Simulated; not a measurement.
# The interstitial O_i (void) in SiC (F-43m) at charge 0, part 2 of 2

Wanted: the geometry of O_i (void) at charge 0 in SiC (F-43m), and the states that it brings. We take a cell of 54 host atoms with 1 O put in.

Plane-wave PAW DFT, r2SCAN; relaxation and single points of a defect supercell.

So far: The structure; Relaxation, r2SCAN.

**3. Single point on the relaxed structure**

Level of this step: plane-wave PAW DFT, r2SCAN; single point of a neutral defect supercell on the structure relaxed with r2SCAN; PAW set soft_1.

This run also reports how far each state near the gap is spread, and the spin density at the nuclei.

q0_M2.point/input.yaml

```yaml
crystal:
  checkpoint: "../q0_M2.relax.run"
  host: checkpoint
basis:
  ecutwfc: 500
  xc_grid: 2
hamiltonian:
  xc: r2scan
  pseudopotentials: { kind: paw, paw: { folder: soft_1 } }
kpoints:
  mp_grid: { grid: [2, 2, 2], shift: [0.5, 0.5, 0.5] }
magnetization:
  spin_polarized: true
  initial_magnetization: 2
  spin_locking: { lock_magnetization: hard }
scf:
  occupations: { method: fixed }
  max_iter: 60
output:
  forces: true
  eigenvalues: true
  charged_corrections:
    epsilon: 7.06
    static_epsilon: 10.43
    defect_position: [0.25, 0.25, 0.916667]
  eigenstates: { localisation: true }
  populations: true
  efg: {}
  band_densities: [{ bands: [v1, v1] }, { bands: [c1, c1] }]
  write_density: true
  write_potential: true
  volumetric_format: npy
checkpoint:
  read: "../q0_M2.relax.run"
  write: "../q0_M2.point.run"
  compress: false
  write_wavefunctions: false
  write_every: 100000
```

Started as:

```console
$ dft run input.yaml --threads 4 --pin off --max-ram 7536MiB --backend cpu --events-out ev --progress --plain --runs-dir out
```

Numbers of over 12 decimals in the logs are rounded to 6 here.

The log of the run:

```text
[...]
crystal.checkpoint: the structure is that of <dir>, a `relax` run, at its step 8: its result, under r2scan at a charge of 0 e; 55 atoms read, 0 with a starting moment; crystal.structure_sha256 for this input is
[...]
Crystal: 55 atoms, lattice volume = 558.142 Å³
Basis set: ecut = 500 eV, 14163 PW (Γ), exchange–correlation on 144×144×144 points (8 copies of the dense FFT grid, shifted against one another)
Bands: 167, of which v1, the nominal top of the filled ones, is band 111 counted from 1 (110 counted from 0)
Symmetry: 1 space group operations
[...]
k-points: 4 of 8 (time reversal used)
[...]
Stability of the state it starts from, as read at its close in the collinear treatment: not read, because the mixer in use, unlike msr1, does not test its closes by its own steps (another_mixer); its run was given moments
Starting moments: Σ|m| = 2 μB on 55 of 55 sites; this step starts from the density that it was given
[...]
SCF iter   1: F=—  HF=-24627.579687 eV  |F-HF|=—  |Δ(HF+E_count)|=         —  Δρ=6.75e-7 (↑6.04e-7 ↓6.75e-7)  dr2=5.78e-9  dr2_τ=3.53e-11  dr2_m=3.91e-11  M=2.000 μB ∫|m|=2.202 μB  β_m=1.20  ethr=8.26e-12  ⟨swp⟩=3.0  Hψ=3142  notcnv=0
[...]
SCF iter   2: F=-24627.579687 eV  HF=-24627.579687 eV  |F-HF|=2.02e-9  |Δ(HF+E_count)|=   1.55e-9  Δρ=4.78e-7 (↑4.67e-7 ↓4.78e-7)  dr2=2.92e-9  dr2_τ=1.89e-11  dr2_m=2.57e-12  M=2.000 μB ∫|m|=2.202 μB  ethr=2.60e-12  ⟨swp⟩=6.5  Hψ=5576  notcnv=0
SCF 1 converged in 2 iterations: F = -24627.579687 eV  dr2 = 2.92e-9
[...]
this state was not tested for a lower state beside it, because the mixer in use, unlike msr1, does not test its closes by its own steps (another_mixer; see scf.mixing.algorithm and scf.lower_state_search)
SCF converged after 2 iterations
Magnetization: 2.0000 μB (112.0000 up, 110.0000 down)
Absolute magnetization: 2.2041 μB (∫|ρ↑−ρ↓|, with the PAW one-centre terms)
[...]
Per-site moments (μB) at R_I (Å): [(0.0035315, 0.760850), (0.107847, 0.760140), (0.0037452, 0.760140), [... 52 left out ...]
Free energy (F): -24627.579687 eV
[...]
Internal energy: -24627.579687 eV  (E = F + TS)
E sigma→0 (E₀):  -24627.579687 eV
Fermi energy:    9.445835 (↑ 9.445835, ↓ 9.335287) eV
[...]
--- Forces (eV/Å), atoms counted from 1 ---
  atom   1  Si    -0.00237315    -0.00279046    -0.00286080
  atom   2  C     -0.00603366     0.00747486     0.00439055
  [... 4 atoms left out ...]
  atom   7  Si     0.00232764     0.00150527     0.00644108
  atom   8  C      0.00351297    -0.00538294    -0.00717610
  [... 3 atoms left out ...]
  atom  12  C     -0.00234639    -0.00087500     0.00651851
  [... 6 atoms left out ...]
  atom  19  Si     0.00287978     0.00468790     0.00135944
  atom  20  C     -0.00266668    -0.00194977    -0.00401070
  [... 4 atoms left out ...]
  atom  25  Si    -0.00530604     0.01062602    -0.00172638
  [... 3 atoms left out ...]
  atom  29  Si     0.00838788    -0.00294718    -0.00066891
  atom  30  C     -0.00708044    -0.00515674    -0.00470777
  [... 24 atoms left out ...]
  atom  55  O      0.01118524    -0.01346411     0.00154622
  max |Σ_I F_I| component: 3.41e-3 eV/Å
--- PAW observables at the nuclei: V_zz in 10²¹ V/m², potentials from the cell's mean, atoms counted from 1 ---
  [... 2 lines on atoms farther from the defect left out ...]
  atom   2  C  V_zz =    -0.502805   η = 0.4363   by run symmetry: allowed
            electrostatic potential = -418.806717 V   contact ρ = 866.220467 e/Å³   contact ρ_s (e/Å³): all electrons +0.150553, valence +0.277606
  [... 8 lines on atoms farther from the defect left out ...]
  atom   7  Si V_zz =    -0.358557   η = 0.5820   by run symmetry: allowed
[...]
atom   8  C  V_zz =    +0.380952   η = 0.4605   by run symmetry: allowed
[...]
atom  12  C  V_zz =    -0.556633   η = 0.6948   by run symmetry: allowed
[...]
atom  19  Si V_zz =    -0.204121   η = 0.7418   by run symmetry: allowed
[...]
atom  20  C  V_zz =    -0.402701   η = 0.9537   by run symmetry: allowed
[...]
atom  25  Si V_zz =    +0.317523   η = 0.6332   by run symmetry: allowed
[...]
atom  29  Si V_zz =    -0.319580   η = 0.6228   by run symmetry: allowed
[...]
atom  30  C  V_zz =    +0.363511   η = 0.8094   by run symmetry: allowed
[...]
atom  55  O  V_zz =    +2.361157   η = 0.3016   by run symmetry: allowed
[...]
--- Band table (eV; the first three rows and the last of 8) ---
[...]
[... further k-points left out ...]
--- Löwdin populations: 55 sites ---
  site symbol       q [e]    m [muB]
     0     Si      2.9353    -0.0012
     1      C      4.9235     0.1741
  [... 4 atoms left out ...]
     6     Si      2.8877    -0.0085
     7      C      4.9376     0.1359
  [... 3 atoms left out ...]
    11      C      4.9183     0.1867
  [... 6 atoms left out ...]
    18     Si      2.8875    -0.0077
    19      C      4.9260     0.1660
  [... 4 atoms left out ...]
    24     Si      2.8981    -0.0079
  [... 3 atoms left out ...]
    28     Si      2.8877    -0.0082
    29      C      4.9330     0.1479
  [... 24 atoms left out ...]
    54      O      6.5921     0.4122
  spilling = 0.010390 (of n_electrons = 222.000000)
--- Band densities, each state counted as filled ---
  window                                       electrons  max residual (eV)  cut levels
  bands: [v1, v1]                    1.000000 + 1.000000             1.6e-5           0
  bands: [c1, c1]                    1.000000 + 1.000000             1.7e-5           0
```

Wall time 59 s (4 threads of Arm Neoverse V1, shared host); peak memory 2.8 GiB; 3.9 min of CPU time.

States next to the filling edge at the first k-point, on the run's own zero (eigenstates.tsv). The participation number counts the atoms that a state is spread over, of 55; bands count from 0.

```tsv
spin	band	energy (eV)	occupation	participation	largest share on	share
down	104	8.713	1.00	36.4	C24	0.05
down	105	8.884	1.00	39.5	C32	0.06
down	106	8.885	1.00	39.3	C44	0.05
down	107	9.271	1.00	19.3	O55	0.14
down	108	9.288	1.00	24.6	C28	0.09
down	109	9.298	1.00	26.6	C32	0.09
down	110	9.724	0.00	21.9	O55	0.10
down	111	9.748	0.00	19.5	C12	0.12
down	112	12.511	0.00	50.4	Si47	0.03
down	113	12.514	0.00	50.4	Si5	0.03
down	114	12.551	0.00	45.3	Si5	0.04
up	106	8.796	1.00	36.7	C6	0.06
up	107	8.887	1.00	33.0	O55	0.07
up	108	9.072	1.00	22.4	C32	0.11
up	109	9.075	1.00	22.5	C44	0.10
up	110	9.442	1.00	37.9	C20	0.06
up	111	9.446	1.00	37.7	C8	0.06
up	112	12.476	0.00	50.4	Si5	0.03
up	113	12.481	0.00	50.4	Si5	0.03
up	114	12.529	0.00	45.3	Si5	0.04
up	115	13.169	0.00	49.3	Si31	0.03
up	116	13.172	0.00	49.2	Si15	0.03
```

Under r2SCAN at the first k-point of a 2×2×2 shifted mesh, the highest filled state is spin up, spread over 38 of 55 atoms, and the lowest empty one, 0.28 eV above it, is spin down, spread over 22 of 55 atoms.

Valence electrons by atom (Löwdin), nearest atoms first, with the excess over far atoms of the same element, which can also hold differences between inequivalent host sites (the log counts sites from 0):

```tsv
atom	distance from the centre (Å)	electrons	excess
O55	0.03	6.592	-
Si25	1.84	2.898	-0.047
Si7	1.85	2.888	-0.058
Si29	1.86	2.888	-0.058
Si19	1.86	2.887	-0.058
C20	2.28	4.926	-0.042
C30	2.28	4.933	-0.035
C8	2.28	4.938	-0.030
```

The largest moments in the atoms' spheres: O55 0.37, C12 0.12, C2 0.11, C20 0.10, C24 0.10, C30 0.09 μB.

Isotropic hyperfine couplings from the contact spin densities (Fermi contact term with core polarisation, no dipolar part), the largest:

```tsv
atom	isotope	distance from the centre (Å)	contact spin density (e/Å³)	A (MHz)
O55	17O	0.03	0.479	-21.5
C12	13C	2.29	0.176	14.6
C20	13C	2.28	0.159	13.3
C2	13C	2.30	0.151	12.5
C24	13C	2.30	0.134	11.2
C30	13C	2.28	0.132	11.0
C8	13C	2.28	0.115	9.6
Si41	29Si	3.64	-0.135	8.9
Si3	29Si	3.64	-0.135	8.9
Si17	29Si	3.63	-0.132	8.7
```

Spin density in the ac plane at fractional y = 0.250, through the centre, with atoms of O within 0.45 Å of it.

Values in e/Å³, 13 rows by 16 columns, each cell a mean:
```
0.00 0.00 0.03 0.33 0.34 0.03 0.00 0.00 0.00 0.00 0.00 0.00 0.00 0.00 0.00 0.00
0.00 0.00 0.00 0.20 0.39 0.08 0.00 0.00 0.00 0.00 0.00 0.00 0.00 0.00 0.00 0.00
0.00 0.00 0.00 0.00 0.01 0.01 0.00 0.00 0.00 0.00 0.00 0.00 0.00 0.00 0.00 0.00
0.00 0.00 0.00 0.00 0.00 0.00 0.00 0.00 0.00 0.00 0.00 0.00 0.00 0.00 0.00 0.00
0.00 0.00 0.00 0.00 0.00 0.00 0.00 0.00 0.00 0.00 0.00 0.00 0.00 0.00 0.00 0.00
0.00 0.00 0.00 0.00 0.00 0.00 0.00 0.00 0.00 0.00 0.00 0.00 0.00 0.00 0.00 0.00
0.00 0.00 0.00 0.00 0.00 0.00 0.00 0.00 0.00 0.00 0.00 0.00 0.00 0.00 0.00 0.00
0.00 0.00 0.00 0.00 0.00 0.00 0.00 0.00 0.00 0.00 0.00 0.00 0.00 0.00 0.00 0.00
0.00 0.00 0.00 0.00 0.00 0.00 0.00 0.00 0.00 0.00 0.00 0.00 0.00 0.00 0.00 0.00
0.00 0.00 0.00 0.00 0.00 0.00 0.00 0.00 0.00 0.00 0.00 0.00 0.00 0.00 0.00 0.00
0.00 0.00 0.00 0.00 0.00 0.00 0.00 0.00 0.00 0.00 0.00 0.00 0.00 0.00 0.00 0.00
0.00 0.00 0.00 0.00 0.00 0.00 0.00 0.00 0.00 0.00 0.00 0.00 0.00 0.00 0.00 0.00
0.01 0.00 0.00 0.02 0.00 0.00 0.01 0.00 0.00 0.00 0.00 0.00 0.00 0.00 0.00 0.00
```
Columns run along a (9.2 Å), rows up along c (9.2 Å). Atoms in or near the plane, at fractional coordinates: O at (0.25, 0.92).

Valence density in the ac plane at fractional y = 0.250, through the centre, with atoms of O within 0.45 Å of it. It is the smooth field of the valence electrons, not physical close to the nuclei.

Values in e/Å³, 13 rows by 16 columns, each cell a mean:
```
0.3 0.3 0.9 4.2 3.7 0.7 0.3 0.2 0.1 0.1 0.2 0.3 0.3 0.1 0.1 0.1
0.1 0.2 0.3 2.1 4.6 1.4 0.2 0.2 0.1 0.1 0.1 0.1 0.2 0.1 0.1 0.1
0.2 0.2 0.1 0.2 0.6 0.6 0.2 0.1 0.1 0.2 0.2 0.2 0.2 0.2 0.2 0.2
0.5 0.3 0.2 0.1 0.3 0.4 0.4 0.2 0.1 0.2 0.4 0.5 0.3 0.2 0.2 0.4
0.4 0.4 0.2 0.1 0.1 0.3 0.4 0.3 0.1 0.1 0.3 0.4 0.3 0.2 0.1 0.2
0.2 0.2 0.2 0.1 0.1 0.1 0.2 0.2 0.1 0.1 0.1 0.2 0.2 0.1 0.1 0.1
0.2 0.2 0.2 0.1 0.2 0.2 0.2 0.2 0.1 0.2 0.2 0.2 0.2 0.2 0.2 0.2
0.4 0.3 0.2 0.2 0.3 0.4 0.3 0.2 0.2 0.2 0.4 0.4 0.2 0.2 0.2 0.4
0.5 0.4 0.2 0.1 0.2 0.4 0.4 0.3 0.1 0.2 0.3 0.5 0.3 0.1 0.1 0.3
0.2 0.3 0.2 0.1 0.1 0.2 0.3 0.2 0.1 0.1 0.1 0.2 0.3 0.1 0.1 0.1
0.1 0.1 0.1 0.1 0.1 0.1 0.1 0.2 0.1 0.1 0.1 0.1 0.2 0.1 0.1 0.1
0.3 0.2 0.1 0.2 0.3 0.3 0.3 0.2 0.2 0.2 0.3 0.3 0.2 0.2 0.2 0.3
0.4 0.4 0.4 0.6 0.4 0.4 0.4 0.2 0.1 0.2 0.4 0.5 0.3 0.1 0.2 0.3
```
Columns run along a (9.2 Å), rows up along c (9.2 Å). Atoms in or near the plane, at fractional coordinates: O at (0.25, 0.92).

Electrostatic potential energy in the ac plane at fractional y = 0.250, through the centre, with atoms of O within 0.45 Å of it. With pseudopotentials it is smooth inside the atoms' cores, unlike the true potential.

Ten even steps from '0' (-22 eV) to '9' (13 eV), each cell a mean:
```
52365004632579998633689998
87776000477789999887789999
99998300189999999999999999
99999852489999999999999999
89999987779999987789999987
46899985336899985457999874
01689985102699984104799972
00379997300489986201689984
43478998743579998633689997
87789999987789999877789999
99999999999999999999999999
99999999999999999999999999
78999988789999987789999987
36899986447999985458999974
01589986103799984014899973
10379997300589986201689985
53478998743579998633689998
87789999987789999877789999
99999999999999999999999999
99999999999999999999999999
88999988789999987789999987
46899986457999985458999974
01589985103799984004899973
00268776200589986201689985
```
Columns run along a (9.2 Å; values clipped at the 3rd and 97th percentile), rows up along c (9.2 Å). Atoms in or near the plane, at fractional coordinates: O at (0.25, 0.92).

From the caveats of place-levels on the r2SCAN run of this state at a 2×2×2 shifted mesh, each cut to its opening words:

- charge 0 (2 μB): its alignment with the host at atomic sites is doubtful: the mean over the far sites moves by +0.0971 eV from their farther parts to their nearer, more than [...]
- charge 0 (2 μB): flagged: stability check not made

**4. Outcome**

| Quantity | Value |
| --- | --- |
| charge | 0 |
| total moment | 2.00 μB, locked in the input |
| energy gained in the first finished relaxation of this state as set up | 2.97 eV, from the start as set up |
| largest displacement from the places given at the start | 0.12 Å |
| neighbours of O55 | Si 1.84, Si 1.85, Si 1.85, Si 1.88, C 2.27, C 2.28, C 2.28, C 2.29, C 2.30, C 2.30 Å |
| highest filled state at the first k-point | spin up, spread over 38 of 55 atoms |
| lowest empty state at the first k-point | 0.28 eV above it, spin down, spread over 22 of 55 atoms |
| largest moment in an atom's sphere | 0.37 μB on O55 |
| largest contact hyperfine coupling | -22 MHz (17O, O55) |

At charge 0 the cell relaxes by 2.97 eV from its start (a figure that depends in part on that start) in its first finished relaxation; after the last one (r2SCAN) atoms stand up to 0.12 Å from the places given at the start; at the first k-point the highest filled state is spread over 38 of 55 atoms and the lowest empty one lies 0.28 eV above it. place-levels (r2SCAN) holds charge 0 at 2 μB (lowest) and 0 μB (0.08 eV over the lowest), and puts (0/−1) at 0.24 eV above the valence top, with a gap of 1.71 eV. The energy fell by 2.971 eV from the randomly displaced start; against the sites as typed, C24 ends farthest off, by 0.12 Å, once the mean shift is taken out. What this leaves open: r2SCAN makes the gap too small and tends to spread out bound carriers.

[Logs are printed without paths, hosts, clocks, repeated set-up lines and the standing remarks that a program may print on its own settings, such as how far it seeks lower states.]

[Hosts, paths, dates, database ids (printed as entryN), source tags and the programs' standing remarks are cut or masked in the printed files.]

[A defect's name tells the site on which it was built; relaxed atoms can leave that site.]

[For some hosts the program warned that the k-mesh of the response run may be too coarse for force constants and the static dielectric constant; such warnings are not shown here.]
